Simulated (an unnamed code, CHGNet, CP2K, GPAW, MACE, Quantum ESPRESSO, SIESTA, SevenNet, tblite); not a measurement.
# Pnnm (COD entry) AlH3, size series (24 atoms) in GPAW, part 2 of 2

Aim: run Pnnm (COD entry) AlH3, size series (24 atoms) in GPAW and see how near its forces come to a plane-wave reference.

Program: GPAW 26.7.0; the method stands at each step. Banners, paths, timers and routine set-up lines are dropped from the logs unmarked, and long logs keep their key lines alone; longer cuts are marked.

So far. Step 3 (PBE, plane waves 450 eV): Against the first run (6.3 %), the force difference from the reference is 1.6 %. Step 4 (PBE, LCAO sz(dzp), h 0.2 Å): Against the first run (6.3 %), the force difference from the reference is 110 %, with 42 basis functions against 168: the smaller basis costs accuracy.

## Step 5: PBE, LCAO dzp, h 0.2 Å, other mixer settings

Method: Kohn-Sham DFT, PBE, PAW, atomic orbitals (dzp).

run.py reads:

```python
import numpy as np
from ase.io import read
from gpaw import GPAW, FermiDirac, Mixer

atoms = read("structure.xyz")
atoms.calc = GPAW(
    mode="lcao",
    basis="dzp",
    h=0.2,
    xc="PBE",
    kpts={"size": (1, 1, 1), "gamma": True},
    occupations=FermiDirac(0.05),
    mixer=Mixer(0.1, 5, 50),
    maxiter=200,
    symmetry={"point_group": False},
    txt="gpaw.txt",
)
energy = atoms.get_potential_energy(force_consistent=True)
forces = atoms.get_forces()
print(f"energy {energy:.6f} eV")
print("forces (eV/A)")
for i, (a, f) in enumerate(zip(atoms, forces)):
    print(f"{i:4d} {a.symbol:2s} {f[0]:10.5f} {f[1]:10.5f} {f[2]:10.5f}")
print(f"Fermi level {atoms.calc.get_fermi_level():.4f} eV")
for k in range(len(atoms.calc.get_ibz_k_points())):
    for s in range(atoms.calc.get_number_of_spins()):
        e = atoms.calc.get_eigenvalues(kpt=k, spin=s)
        n = np.searchsorted(e, atoms.calc.get_fermi_level())
        print(f"k {k} spin {s} levels about the Fermi level:", np.round(e[max(n - 6, 0):n], 4).tolist(), "|", np.round(e[n:n + 6], 4).tolist())
```

structure.xyz reads:

```xyz
24
Lattice="5.38060 0.00000 0.00000 0.00000 7.35550 0.00000 0.00000 0.00000 5.77510" Properties=species:S:1:pos:R:3 pbc="T T T"
[... 24 atom lines left out: the same atoms as in the first run ...]
```

Started as:

```console
$ OMP_NUM_THREADS=1 python run.py > output.txt
```

Numbers of over 12 decimals in the logs are rounded to 6 here.

What it wrote:

```text
energy -80.373683 eV
forces (eV/A)
   0 Al   -0.44698    0.65124   -0.81054
   1 Al   -0.13488   -0.62571   -0.42711
   2 Al   -1.19496    0.37782    0.53956
   3 Al    2.00645    0.55962    0.85172
   4 Al    1.67938    0.51100   -0.24941
   5 Al   -2.00613   -2.05560    0.04491
[...]
21 H    -0.76918    0.12879   -0.04621
  22 H    -0.60563    0.36726    0.00785
  23 H     0.79974   -0.15231    0.03634
Fermi level 1.1325 eV
k 0 spin 0 levels about the Fermi level: [-1.7712, -1.3636, -1.0357, -0.8147, -0.541, -0.0587] | [3.5414, 3.6628, 4.1997, 4.9492, 5.474, 5.557]
```

gpaw.txt:

```text
Input parameters:
  mode=LCAO(),
  basis={'default': 'dzp'},
  h=0.2,
  kpts=MonkhorstPack(size=(1, 1, 1), gamma=True),
  maxiter=200,
  mixer=Pulay(name='pulay', nmaxold=5, beta=0.1, weight=50, sigma=0.015, g_ss=None),
  occupations=Occupations(name='fermi-dirac', width=0.05, fixmagmom=False),
  symmetry=Symmetry(point_group=False),
  xc=XC(name='PBE')
Unit cell  # Å
[... lines left out ...]
  Fermi-Dirac:
[... lines left out ...]
convergence criteria:
- Maximum [total energy] change in last 3 cyles: 0.0005 eV / valence electron
[... lines left out ...]
Converged in 12 steps
[... lines left out ...]
  Spinorbit:         0.000000
  ----------------------------
  Free energy:     -80.373683
  Extrapolated:    -80.373683
dipole moment: (-6.726164, 8.476604, 1.397860)  # |e|*Ang
Fermi level: 1.133
Eigenvalues  # (at kpt = [0.000, 0.000, 0.000])
| band index |      eig [eV] | occ [0-2] |
|------------|---------------|-----------|
|          0 |        -8.682 |     2.000 |
|        ... |               |           |
|         10 |        -2.653 |     2.000 |
|         11 |        -2.568 |     2.000 |
[...]
|         24 |         6.493 |     0.000 |
|         25 |         6.621 |     0.000 |
Gap: 3.600 eV
Transition (v -> c):
  (s=0, k=0, n=17, [0.00, 0.00, 0.00]) -> (s=0, k=0, n=18, [0.00, 0.00, 0.00])
No difference between direct/indirect transitions
```

Numbers from this run, and their distance from the reference:

| Item | Value |
| --- | --- |
| r.m.s. force component | 0.6928 eV/Å |
| r.m.s. difference of force components | 43.84 meV/Å |
| longest difference of force vectors | 112.8 meV/Å |
| force difference over r.m.s. force | 6.264 % |
| slope of forces against the reference's | 0.9879 |
| correlation of force components | 0.9981 |
| gap (highest filled to lowest empty level) | 3.6 eV |
| gap difference | -0.0696 eV |
| energy less the same-level run's | 0 meV/atom |
| r.m.s. force difference from the same-level run | 0.847 meV/Å |

Against the first run (6.3 %), the force difference from the reference is 6.3 %: another solver or mixer reaches the same state.

## Step 6: RPBE, LCAO dzp, h 0.2 Å

Method: Kohn-Sham DFT, RPBE, PAW, atomic orbitals (dzp).

Edit run.py of step 5 so:

```diff
@@ -2,3 +2,3 @@
 from ase.io import read
-from gpaw import GPAW, FermiDirac, Mixer
+from gpaw import GPAW, FermiDirac
 
@@ -9,6 +9,5 @@
     h=0.2,
-    xc="PBE",
+    xc="RPBE",
     kpts={"size": (1, 1, 1), "gamma": True},
     occupations=FermiDirac(0.05),
-    mixer=Mixer(0.1, 5, 50),
     maxiter=200,
```

structure.xyz is that of step 5.

What it wrote:

```text
energy -77.278734 eV
forces (eV/A)
   0 Al   -0.45470    0.66665   -0.83360
   1 Al   -0.13583   -0.64173   -0.43652
   2 Al   -1.25270    0.36577    0.55512
   3 Al    2.07404    0.59095    0.87412
   4 Al    1.75113    0.50427   -0.25751
   5 Al   -2.07917   -2.08141    0.04572
   6 H    -0.26193    0.09114   -0.03177
   7 H    -0.48990   -0.26932   -0.10561
   8 H     0.74062   -0.09733   -0.72168
   9 H    -0.62083   -0.09263   -0.57124
  10 H    -0.55243    0.04949    0.60932
  11 H     0.64435    0.13756    0.52099
  12 H    -0.37868   -0.11342    0.30673
  13 H     0.63265   -0.02459    0.54705
  14 H     0.88924    0.24582   -0.10968
  15 H    -0.77501   -0.08137   -0.22633
  16 H     0.27080    0.24751   -0.02508
  17 H    -0.41251   -1.09226   -0.05778
  18 H    -0.32224    1.74197   -0.00338
  19 H     0.80339   -0.97119   -0.00780
  20 H     0.49368    0.52887   -0.05191
  21 H    -0.76466    0.09544   -0.04764
  22 H    -0.59841    0.40349    0.00938
  23 H     0.79645   -0.18744    0.03810
Fermi level 1.1554 eV
k 0 spin 0 levels about the Fermi level: [-1.7087, -1.3098, -0.9792, -0.7514, -0.4681, -0.0165] | [3.7368, 3.8559, 4.4154, 5.2137, 5.6523, 5.8072]
```

gpaw.txt:

```text
Input parameters:
  mode=LCAO(),
  basis={'default': 'dzp'},
  h=0.2,
  kpts=MonkhorstPack(size=(1, 1, 1), gamma=True),
  maxiter=200,
  occupations=Occupations(name='fermi-dirac', width=0.05, fixmagmom=False),
  symmetry=Symmetry(point_group=False),
  xc=XC(name='RPBE')
Unit cell  # Å
| periodic |        x |        y |        z |  lengths |    angles |
|----------|----------|----------|----------|----------|-----------|
|      yes | 5.380600 | 0.000000 | 0.000000 | 5.380600 | 90.000000 |
|      yes | 0.000000 | 7.355500 | 0.000000 | 7.355500 | 90.000000 |
[... lines left out ...]
  Fermi-Dirac:
[... lines left out ...]
convergence criteria:
- Maximum [total energy] change in last 3 cyles: 0.0005 eV / valence electron
[... lines left out ...]
|iter:   7|  -77.278728c|      c| -2.99 |
|iter:   8|  -77.278734c|      c| -3.55 |
|iter:   9|  -77.278734c|      c| -4.24c|
Converged in 9 steps
Energy contributions relative to reference atoms: (reference = -39867.783005)
Energy contributions:
  Kinetic:          68.928229
  Coulomb:         -64.676319
  Zero:             -0.342975
  External:          0.000000
  Xc:              -81.187668
  Entropy:          -0.000000
  Spinorbit:         0.000000
  ----------------------------
  Free energy:     -77.278734
  Extrapolated:    -77.278734
dipole moment: (-6.708976, 8.458024, 1.390074)  # |e|*Ang
Fermi level: 1.155
Eigenvalues  # (at kpt = [0.000, 0.000, 0.000])
| band index |      eig [eV] | occ [0-2] |
|------------|---------------|-----------|
|          0 |        -8.555 |     2.000 |
|        ... |               |           |
|         10 |        -2.567 |     2.000 |
|         11 |        -2.483 |     2.000 |
[...]
|         24 |         6.757 |     0.000 |
|         25 |         6.849 |     0.000 |
Gap: 3.753 eV
Transition (v -> c):
  (s=0, k=0, n=17, [0.00, 0.00, 0.00]) -> (s=0, k=0, n=18, [0.00, 0.00, 0.00])
No difference between direct/indirect transitions
```

Hardware: 1 thread.

Compared with the plane-wave run:

- r.m.s. force component: 0.7075 eV/Å
- r.m.s. difference of force components: 40.93 meV/Å
- longest difference of force vectors: 121.3 meV/Å
- force difference over r.m.s. force: 5.848 %
- slope of forces against the reference's: 1.009
- correlation of force components: 0.9984
- gap (highest filled to lowest empty level): 3.753 eV
- gap difference: 0.0836 eV

Against the first run (6.3 %), the force difference from the reference is 5.8 %; the model has changed, so this is no error of the program alone.

## Step 7: Side by side

Differences are against the plane-wave reference, forces as r.m.s. over components; share is that over the reference's r.m.s. force, slope the least-squares factor from reference forces to these. Total energies of different programs have different zeros and aren't compared.

```tsv
run	Δ force, r.m.s. (meV/Å)	share (%)	slope	Δ pressure (GPa)	Δ gap (eV)	cores
reference	-	-	-	-	-	1
GPAW PBE, LCAO dzp, h 0.2 Å	44.2	6.31	0.987	-	-0.0696	1
GPAW PBE, plane waves 450 eV	11.1	1.59	1.005	-0.183	-0.0085	1
GPAW PBE, LCAO sz(dzp), h 0.2 Å (coarse)	772	110	1.696	-	-0.629	1
GPAW PBE, LCAO dzp, h 0.2 Å, other mixer settings	43.8	6.26	0.988	-	-0.0696	1
GPAW RPBE, LCAO dzp, h 0.2 Å	40.9	5.85	1.009	-	0.0836	1
```

Rows marked coarse were listed beforehand as settings not expected to be converged; some can still land near the reference.

Symmetry, cutoffs, thresholds, outputs and thread counts weren't matched or tuned between programs.

Within one program, basis, potentials and functional, energies share a zero. Each run against its twin at the usual cutoff or grid and solver:

```tsv
run	twin	Δ energy (meV/atom)	Δ force, r.m.s. (meV/Å)
GPAW PBE, LCAO dzp, h 0.2 Å, other mixer settings	LCAO dzp, h 0.2 Å	0	0.847
```

A second geometry, displaced anew (every atom was moved at random, 0.06 Å r.m.s. a Cartesian component (hydrogen 0.6 of that)), gives an energy difference that all programs can be tested on. The reference puts it at -5.634 meV/atom.

```tsv
run	energy less the first geometry's (meV/atom)	error (meV/atom)	force share at the second geometry (%)
GPAW PBE, LCAO dzp, h 0.2 Å	-4.071	1.56	6.59
GPAW PBE, plane waves 450 eV	-5.409	0.226	1.48
GPAW PBE, LCAO sz(dzp), h 0.2 Å	-21.16	-15.5	98.1
GPAW PBE, LCAO dzp, h 0.2 Å, other mixer settings	-4.071	1.56	6.55
GPAW RPBE, LCAO dzp, h 0.2 Å	-4.493	1.14	6.04
```

## Step 8: What came out

```
nearest in forces : GPAW PBE, plane waves 450 eV, 1.6 %
```

PBE on plane waves or a grid with other potentials, cutoffs or grids, coarse settings apart, differs from the reference by 1.6 % (GPAW PBE, plane waves 450 eV) of the r.m.s. force; this holds the reference's own error, so differences of a few per cent don't tell which side is nearer the exact PBE result. The PBE runs in local orbitals, coarse settings apart, differ by 6.3 % in each run; basis, grid and potentials can all enter. Rows with another functional or a dispersion term differ by 5.8 % (GPAW RPBE, LCAO dzp, h 0.2 Å), which mixes the change of model with differences of basis and potentials. Runs with settings chosen to be coarse differ by 110 % (GPAW PBE, LCAO sz(dzp), h 0.2 Å), their programs' other errors included. At the same functional, gaps differ from the reference's 3.67 eV by between -0.63 and -0.01 eV. These are spacings on the run's k-points, which needn't hold the band edges. The energy difference between the two geometries, -5.63 meV/atom in the reference, is met best by GPAW PBE, plane waves 450 eV (+0.226) and worst by GPAW PBE, LCAO sz(dzp), h 0.2 Å (coarse) (-15.5). The reference's pressure holds the uncorrected Pulay stress of its 45 Ry basis, so small pressure differences, and their order, may be the reference's own error. The cell is under 6 Å thick along two periodic directions, so every atom has periodic images of itself close by, which move with it and show among its neighbours and in g(r). The reference's stress is far from hydrostatic: its diagonal is 4.1, 3.1, -6.6 GPa, compression counted positive. The electronic-structure runs sample only Γ, in a cell whose shortest periodic width is 5 Å.

[Also dropped from logs without a mark: logging warnings of Python, and SIESTA's first energy breakdown and zero terms.]

[Logs are printed without paths, hosts, clocks, repeated set-up lines and the standing remarks that a program may print on its own settings, such as how far it seeks lower states.]

[Hosts, paths, dates, database ids (printed as entryN), source tags and the programs' standing remarks are cut or masked in the printed files.]

[This study's Quantum ESPRESSO runs used version 7.5.]
